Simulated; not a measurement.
**CaB6 (Pm-3m): phonons and vibrational spectra**

Aim: the vibrations of CaB6 (Pm-3m), their spectra, and whether the structure is stable.

Program: an electronic-structure code. Level of theory: DFT PBEsol, scalar-relativistic, plane waves, PAW; PAW set soft_1. Results are calculated unless marked as measured.

**What experiment says.**

For CaB6, cubic hexaboride (Al-flux-grown single crystal, chemical potential at bottom of conduction band), “Bulk Band Gaps in Divalent Hexaborides” (2001, arxiv:cond-mat/0107429) gives, by ARPES combined with RIXS and x-ray absorption: band gap (X-point gap between valence band maximum and conduction band minimum) 1.15 eV [Conduction band not seen in ARPES; gap is valence band to Fermi level, with the Fermi …].

The database entry behind the starting cell differs from later determinations by our own check (0.1 to 0.3 % short, old inner coordinate), so it need not match the best structure at ambient conditions.

## 1. Set-up

It takes space group Pm-3m (No. 221, cubic). Conventional cell: a = 4.145 Å, b = 4.145 Å, c = 4.145 Å, α = 90.00°, β = 90.00°, γ = 90.00°. Nearest to Ca lie 24 B at 3.05 Å. Nearest to B lie 6 B at 1.72 to 2.43 Å and 4 Ca at 3.05 Å. Farther neighbours are not listed.

## 2. Rough relaxation

The start is far from rest, so a relaxation with loose tolerances brings it close first.

input.yaml

```yaml
crystal:
  lattice:
    - [4.145, 0.0, 0.0]
    - [0.0, 4.145, 0.0]
    - [0.0, 0.0, 4.145]
  atoms:
    - { symbol: Ca, position: [0.5, 0.5, 0.5] }
    - { symbol: B, position: [0.0, 0.0, 0.293] }
    - { symbol: B, position: [0.0, 0.0, 0.707] }
    - { symbol: B, position: [0.293, 0.0, 0.0] }
    - { symbol: B, position: [0.707, 0.0, 0.0] }
    - { symbol: B, position: [0.0, 0.293, 0.0] }
    - { symbol: B, position: [0.0, 0.707, 0.0] }
kpoints:
  mp_grid: { grid: [6, 6, 6] }
hamiltonian:
  xc: pbesol
  pseudopotentials: { kind: paw, paw: { folder: soft_1 }, xc_functional: pbe }
scf:
  occupations: { method: gaussian, width: 0.1 }
output:
  forces: true
  stress: true
  eigenvalues: true
relax:
  adjacent_minimum: "off"
  f_tol: 0.05
  max_steps: 80
  cell: { stress_tol: 0.5 }
```

Started as:

```bash
> dft run input.yaml --threads 4 --pin off --max-ram 8192MiB --backend cpu --events-out ev --progress --plain --runs-dir out
```

Numbers of over 12 decimals in the logs are rounded to 6 here.

Output:

```text
The last accepted step is kept in <dir> (removed where the run ends without a failure and the disk answers)
Engine: dft, x86_64-unknown-linux-gnu
Pseudopotentials: kind: paw
Pseudopotential: Ca, paw, valence charge 10, recommended cutoff 420 eV (normal), soft_1/Ca.paw
Pseudopotential: B, paw, valence charge 3, recommended cutoff 420 eV (normal), soft_1/B.paw
Functional definition: PBEsol
[...]
- { symbol: B, position: [4.1850988563976037e-19, 3.587227591197948e-19, 0.701344] }
    - { symbol: B, position: [0.298656, 3.587227591197949e-19, 2.9893563259982895e-19] }
    - { symbol: B, position: [0.701344, 3.587227591197949e-19, 2.98935632599829e-19] }
    - { symbol: B, position: [4.185098856397604e-19, 0.298656, 2.9893563259982895e-19] }
    - { symbol: B, position: [4.1850988563976037e-19, 0.701344, 2.9893563259982885e-19] }
[key lines of the parts left out:]
SCF converged after 3 iterations
Free energy (F): -2712.498208 eV
Fermi energy:    8.473149 eV
P = ⅓ Tr σ = 0.3475 GPa (3.475 kbar)
```

It took 5.8 s on 4 threads of Intel Xeon at 2.50GHz (Skylake/Cascade Lake), shared host; peak memory 0.39 GiB.

Relaxation path:

| step | energy less that of the first step (eV) | largest force component (eV/Å) | pressure (GPa) | volume (Å³) |
| --- | --- | --- | --- | --- |
| 1 | 0.0000 | 1.3523 | -0.07 | 71.22 |
| 2 | -0.0734 | 0.7033 | 1.09 | 70.15 |
| 3 | -0.0959 | 0.0330 | 0.37 | 70.09 |
| 4* | -0.0949 | 0.0327 | 0.35 | 70.09 |

Relaxation steps marked * repeat the geometry before them on a plane-wave basis chosen anew for their cell, so energy and pressure can jump there.

The run keeps the 48 symmetry operations that it works with, so distortions that break them were not tested.

| conventional cell, symmetrised | before | after | change |
| --- | --- | --- | --- |
| a (Å) | 4.145 | 4.123 | -0.5 % |
| b (Å) | 4.145 | 4.123 | -0.5 % |
| c (Å) | 4.145 | 4.123 | -0.5 % |
| volume (Å³/atom) | 10.17 | 10.01 | -1.6 % |

The atoms that moved most (Å, as changes of fractional coordinates times the final cell):

| atom | dx | dy | dz | length |
| --- | --- | --- | --- | --- |
| B2 | 0.000 | 0.000 | 0.023 | 0.023 |
| B4 | 0.023 | 0.000 | 0.000 | 0.023 |
| B6 | 0.000 | 0.023 | 0.000 | 0.023 |
| B3 | 0.000 | 0.000 | -0.023 | 0.023 |
| B7 | 0.000 | -0.023 | 0.000 | 0.023 |
| B5 | -0.023 | 0.000 | 0.000 | 0.023 |

Numbers from this step:

| Quantity | Value |
| --- | --- |
| pressure | 0.3475 GPa |
| volume per atom | 10.01 Å³ |
| gap on the k-mesh | 0.1145 eV |
| direct gap on mesh | 0.2706 eV |

In this step the volume went from 10.17 to 10.01 Å³/atom.

## 3. Bringing the structure to rest

The cell and atoms are relaxed, since residual forces and stress would shift the frequencies.

input.yaml

```yaml
crystal:
  lattice:
    - [4.1230609254, 0.0, 0.0]
    - [0.0, 4.1230609254, 0.0]
    - [0.0, 0.0, 4.1230609254]
  atoms:
    - { symbol: Ca, position: [0.5, 0.5, 0.5] }
    - { symbol: B, position: [0.0, 0.0, 0.2986556567] }
    - { symbol: B, position: [0.0, 0.0, 0.7013443433] }
    - { symbol: B, position: [0.2986556567, 0.0, 0.0] }
    - { symbol: B, position: [0.7013443433, 0.0, 0.0] }
    - { symbol: B, position: [0.0, 0.2986556567, 0.0] }
    - { symbol: B, position: [0.0, 0.7013443433, 0.0] }
kpoints:
  mp_grid: { grid: [8, 8, 8] }
hamiltonian:
  xc: pbesol
  pseudopotentials: { kind: paw, paw: { folder: soft_1 }, xc_functional: pbe }
scf:
  occupations: { method: gaussian, width: 0.01 }
output:
  forces: true
  stress: true
  eigenvalues: true
relax:
  adjacent_minimum: "off"
  f_tol: 0.005
  max_steps: 80
  cell: { stress_tol: 0.05 }
```

Output:

```text
[...]
Crystal: 7 atoms, lattice volume = 70.091 Å³
Basis set: ecut = 420 eV, 1357 PW (Γ), exchange–correlation on 60×60×60 points (8 copies of the dense FFT grid, shifted against one another)
Bands: 21, of which v1, the nominal top of the filled ones, is band 14 counted from 1 (13 counted from 0)
Symmetry: 48 space group operations
[...]
k-points: 35 of 512
[...]
cell:  # Å, volume = 70.3040 Å³
    - [4.127243, 0, 0]
    - [0, 4.127243, 0]
    - [0, 0, 4.127243]
  atoms:
    - { symbol: Ca, position: [0.500000, 0.500000, 0.500000] }
    - { symbol: B, position: [0, 0, 0.298373] }
    - { symbol: B, position: [0, 0, 0.701627] }
    - { symbol: B, position: [0.298373, 0, 0] }
    - { symbol: B, position: [0.701627, 0, 0] }
    - { symbol: B, position: [0, 0.298373, 0] }
    - { symbol: B, position: [0, 0.701627, 0] }
[key lines of the parts left out:]
SCF converged after 3 iterations
Free energy (F): -2712.497890 eV
Fermi energy:    8.441650 eV
P = ⅓ Tr σ = -0.0058 GPa (-0.058 kbar)
```

Wall time 8.7 s (4 threads); peak memory 0.42 GiB.

The steps of the relaxation:

| step | energy less that of the first step (eV) | largest force component (eV/Å) | pressure (GPa) | volume (Å³) |
| --- | --- | --- | --- | --- |
| 1 | 0.0000 | 0.0673 | 0.40 | 70.09 |
| 2 | -0.0003 | 0.0244 | 0.10 | 70.24 |
| 3 | -0.0003 | 0.0029 | -0.01 | 70.30 |
| 4* | -0.0006 | 0.0029 | -0.01 | 70.30 |

Relaxation steps marked * repeat the geometry before them on a plane-wave basis chosen anew for their cell, so energy and pressure can jump there.

Forces are held to the 48 operations that the run works with; a distortion that breaks them can't arise in this run.

| conventional cell, symmetrised | before | after | change |
| --- | --- | --- | --- |
| a (Å) | 4.123 | 4.127 | +0.1 % |
| b (Å) | 4.123 | 4.127 | +0.1 % |
| c (Å) | 4.123 | 4.127 | +0.1 % |
| volume (Å³/atom) | 10.01 | 10.04 | +0.3 % |

The relaxed structure:

```cif
data_structure
_symmetry_space_group_name_H-M 'P 1'
_symmetry_Int_Tables_number 1
_cell_length_a 4.1272
_cell_length_b 4.1272
_cell_length_c 4.1272
_cell_angle_alpha 90.000
_cell_angle_beta 90.000
_cell_angle_gamma 90.000
_cell_volume 70.30
loop_
_atom_site_label
_atom_site_type_symbol
_atom_site_fract_x
_atom_site_fract_y
_atom_site_fract_z
_atom_site_occupancy
Ca1 Ca 0.50000 0.50000 0.50000 1
B2 B 0.00000 0.00000 0.29837 1
B3 B 0.00000 0.00000 0.70163 1
B4 B 0.29837 0.00000 0.00000 1
B5 B 0.70163 0.00000 0.00000 1
B6 B 0.00000 0.29837 0.00000 1
B7 B 0.00000 0.70163 0.00000 1
```

This step gave:

* pressure: -0.005844 GPa
* volume per atom: 10.04 Å³
* gap on the k-mesh: 0.06812 eV
* direct gap on mesh: 0.07554 eV

In this step the volume went from 10.01 to 10.04 Å³/atom.

## 4. Tight relaxation

Phonons need a cell at rest on their own settings, so the relaxation is repeated with tight tolerances on forces and stress, using the mesh and the filling of the phonon run that follows.

input.yaml, the sections that differ from step 3:

```yaml
crystal:
  lattice:
    - [4.1272434814, 0.0, 0.0]
    - [0.0, 4.1272434814, 0.0]
    - [0.0, 0.0, 4.1272434814]
  atoms:
    - { symbol: Ca, position: [0.5, 0.5, 0.5] }
    - { symbol: B, position: [0.0, 0.0, 0.2983733096] }
    - { symbol: B, position: [0.0, 0.0, 0.7016266904] }
    - { symbol: B, position: [0.2983733096, 0.0, 0.0] }
    - { symbol: B, position: [0.7016266904, 0.0, 0.0] }
    - { symbol: B, position: [0.0, 0.2983733096, 0.0] }
    - { symbol: B, position: [0.0, 0.7016266904, 0.0] }
relax:
  adjacent_minimum: "off"
  f_tol: 0.001
  max_steps: 60
  cell: { stress_tol: 0.01 }
# kpoints, hamiltonian, scf, output: as in step 3
```

Output:

```text
[...]
Crystal: 7 atoms, lattice volume = 70.304 Å³
Basis set: ecut = 420 eV, 1357 PW (Γ), exchange–correlation on 60×60×60 points (8 copies of the dense FFT grid, shifted against one another)
Bands: 21, of which v1, the nominal top of the filled ones, is band 14 counted from 1 (13 counted from 0)
Symmetry: 48 space group operations
[...]
k-points: 35 of 512
[...]
cell:  # Å, volume = 70.3028 Å³
    - [4.127219, 0, 0.0]
    - [0, 4.127219, 0.0]
    - [0.0, 0.0, 4.127219]
  atoms:
    - { symbol: Ca, position: [0.5, 0.5, 0.5] }
    - { symbol: B, position: [0, 0, 0.298364] }
    - { symbol: B, position: [0, 0, 0.701636] }
    - { symbol: B, position: [0.298364, 0, 0] }
    - { symbol: B, position: [0.701636, 0, 0] }
    - { symbol: B, position: [0, 0.298364, 0] }
    - { symbol: B, position: [0, 0.701636, 0] }
[key lines of the parts left out:]
SCF converged after 4 iterations
Free energy (F): -2712.497892 eV
Fermi energy:    8.441384 eV
P = ⅓ Tr σ = -0.0003 GPa (-0.003 kbar)
```

Elapsed: 8.4 s, on 4 threads; peak memory 0.41 GiB; 28 s of CPU time.

Little changed from the start: no atom moved by 0.005 Å and no cell edge by 0.1 %.

This step gave:

```
pressure           : -3.09e-4 GPa
gap on the k-mesh  : 0.06811 eV
direct gap on mesh : 0.07616 eV
```

The largest force component left is 0.15 meV/Å and the pressure is 0.000 GPa, within the tolerances set. The cell now holds 10.04 Å³/atom.

## 5. Modes at Γ

The zone centre comes first: it holds the modes that light can see, as far as symmetry allows. No field response is asked.

input.yaml, the sections that differ from step 4:

```yaml
crystal:
  lattice:
    - [4.1272185174, 0.0, 0.0]
    - [0.0, 4.1272185174, 0.0]
    - [0.0, 0.0, 4.1272185174]
  atoms:
    - { symbol: Ca, position: [0.5, 0.5, 0.5] }
    - { symbol: B, position: [0.0, 0.0, 0.2983637958] }
    - { symbol: B, position: [0.0, 0.0, 0.7016362042] }
    - { symbol: B, position: [0.2983637958, 0.0, 0.0] }
    - { symbol: B, position: [0.7016362042, 0.0, 0.0] }
    - { symbol: B, position: [0.0, 0.2983637958, 0.0] }
    - { symbol: B, position: [0.0, 0.7016362042, 0.0] }
output:
  eigenvalues: true
phonons:
  method: dfpt
# kpoints, hamiltonian, scf: as in step 4
# relax: removed
```

Output:

```text
zone centre: on kpoints.mp_grid the ground state, and the responses unless they are solved on pairs of k-points, stand on 125 of the mesh's 512 k-points, reduced under 4 symmetry operations, with k and −k counted as one. Each operation leaves every solved displacement unchanged or reverses it
[...]
Crystal: 7 atoms, lattice volume = 70.303 Å³
Basis set: ecut = 420 eV, 1357 PW (Γ), exchange–correlation on 60×60×60 points (8 copies of the dense FFT grid, shifted against one another)
Bands: 21, of which v1, the nominal top of the filled ones, is band 14 counted from 1 (13 counted from 0)
Symmetry: 48 space group operations
k-points: 125 of 512 (irreducible under 4 space group operations, time reversal used)
[...]
SCF iter   1: F=—  HF=-2715.343324 eV  |F-HF|=—  |Δ(HF+E_count)|=         —  Δρ=7.87e-2  dr2=8.13e0  ethr=3.10e-3  ⟨swp⟩=7.6  Hψ=16018  notcnv=0
[...]
SCF iter  10: F=-2712.497892 eV  HF=-2712.497892 eV  |F-HF|=0.00e0  |Δ(HF+E_count)|=  1.23e-11  Δρ=1.32e-8  dr2=1.43e-13  ethr=1.00e-12  ⟨swp⟩=11.8  Hψ=14189  notcnv=0
SCF 1 converged in 10 iterations: F = -2712.497892 eV  dr2 = 1.43e-13
[...]
DFPT response loops at Γ: preconditioner auto → Resta (q_TF=auto, 2.340 Å⁻¹)  ε∞=29.7 (no band partly filled); β = 1.00, the filter's whole step (`scf.mixing.beta` (0.50) is not read by the response loops at its default; to damp them type it under 1.00, their step now; it binds the ground state too); Broyden in place of MSR1
SCF converged after 10 iterations
Free energy (F): -2712.497892 eV
[...]
Internal energy: -2712.497892 eV  (E = F + TS)
E sigma→0 (E₀):  -2712.497892 eV
Fermi energy:    8.441384 eV
[...]
--- Band table (eV; the first three rows and the last of 125) ---
  k-point 0: bands = [... 10 lower, 3.1135, 8.0727, 8.0727, 8.0727, 11.2213, 11.2213, 11.2213, 11.7616, ... 3 higher]
  k-point 1: bands = [... 10 lower, 3.8375, 7.6330, 7.6330, 8.1240, 10.2292, 11.6856, 11.6856, 11.8749, ... 3 higher]
  k-point 2: bands = [... 10 lower, 5.0850, 6.8492, 6.8492, 8.2571, 9.1991, 11.9537, 11.9537, 12.1467, ... 3 higher]
  k-point 124: bands = [... 10 lower, 3.9744, 7.3236, 7.3236, 7.3236, 12.5964, 13.2139, 13.2139, 13.3179, ... 3 higher]
--- Phonons (Γ-DFPT): 3 representative perturbations + reference, on 125 of 512 k-points (Σ response iterations 10) ---
  k mesh reduced under 4 symmetry operations, with k and −k counted as one. Each operation leaves every solved displacement unchanged or reverses it
  ASR residual: 6.919e-6 → 0.000e0 eV/Å²; symmetrization residual: 2.305e-7 eV/Å²
  ASR residual per site (eV/Å²): 6.92e-6 3.64e-6 3.64e-6 3.64e-6 3.64e-6 3.64e-6 3.64e-6
  Γ frequencies (cm⁻¹): 0.00 0.00 0.00 118.84 118.84 118.84 482.09 482.09 482.09 584.13 584.13 584.13 793.36 793.36 793.36 885.93 885.93 885.93 1161.10 1161.10 1303.24
  non-analytic LO–TO correction: not included (Born effective charges unavailable; polar crystals: no LO–TO splitting at Γ)
```

Elapsed: 35 s, on 4 threads; peak memory 0.93 GiB; 2 min of CPU time.

In the SCF lines HF is the Harris–Foulkes energy and dr2 the Hartree energy of the density residual, in eV; the loop may stop once dr2 is under the threshold and the program's other checks hold. Hψ counts applications of the Hamiltonian.

Numbers from this step:

```
sum-rule residual before enforcement                    : 6.92e-6 eV/Å²
point group                                             : m-3m
highest optical mode at the zone centre (no LO-TO term) : 1303 cm⁻¹
lowest optical zone-centre mode                         : 118.8 cm⁻¹
```

Without the LO-TO term. Patterns of degenerate modes are one choice out of their space. The modes at Γ (shares of kinetic energy by element, %):

| mode | frequency (cm⁻¹) | symmetry | Ca % | B % |
| --- | --- | --- | --- | --- |
| 1 | 0.0 | acoustic | 38 | 62 |
| 2 | 0.0 | acoustic | 38 | 62 |
| 3 | 0.0 | acoustic | 38 | 62 |
| 4 | 118.8 | T1u | 62 | 38 |
| 5 | 118.8 | T1u | 62 | 38 |
| 6 | 118.8 | T1u | 62 | 38 |
| 7 | 482.1 | T2u | 0 | 100 |
| 8 | 482.1 | T2u | 0 | 100 |
| 9 | 482.1 | T2u | 0 | 100 |
| 10 | 584.1 | T1g | 0 | 100 |
| 11 | 584.1 | T1g | 0 | 100 |
| 12 | 584.1 | T1g | 0 | 100 |
| 13 | 793.4 | T2g | 0 | 100 |
| 14 | 793.4 | T2g | 0 | 100 |
| 15 | 793.4 | T2g | 0 | 100 |
| 16 | 885.9 | T1u | 0 | 100 |
| 17 | 885.9 | T1u | 0 | 100 |
| 18 | 885.9 | T1u | 0 | 100 |
| 19 | 1161.1 | Eg | 0 | 100 |
| 20 | 1161.1 | Eg | 0 | 100 |
| 21 | 1303.2 | A1g | 0 | 100 |

Displacements in mode 5 (118.8 cm⁻¹), the largest set to 1:
```
Ca1  0.12 -0.75  1.00
B2  -0.07  0.46 -0.64
B3  -0.07  0.46 -0.64
B4  -0.08  0.46 -0.61
B5  -0.08  0.46 -0.61
B6  -0.07  0.48 -0.61
B7  -0.07  0.48 -0.61
```

Displacements in mode 12 (584.1 cm⁻¹), the largest set to 1:
```
Ca1  0.00  0.00  0.00
B2   0.81 -1.00  0.00
B3  -0.81  1.00  0.00
B4   0.00  0.43 -0.81
B5   0.00 -0.43  0.81
B6  -0.43  0.00  1.00
B7   0.43  0.00 -1.00
```

Before it was imposed, the acoustic sum rule was missed by 6.9e-6 eV/Å². Small misses are needed for a sound result but don't prove that mesh and cutoff are converged. The lowest optical mode is real, 119 cm⁻¹.

[end of part 1 of 2]

[Logs are printed without paths, hosts, clocks, repeated set-up lines and the standing remarks that a program may print on its own settings, such as how far it seeks lower states.]

[Hosts, paths, dates, database ids (printed as entryN), source tags and the programs' standing remarks are cut or masked in the printed files.]
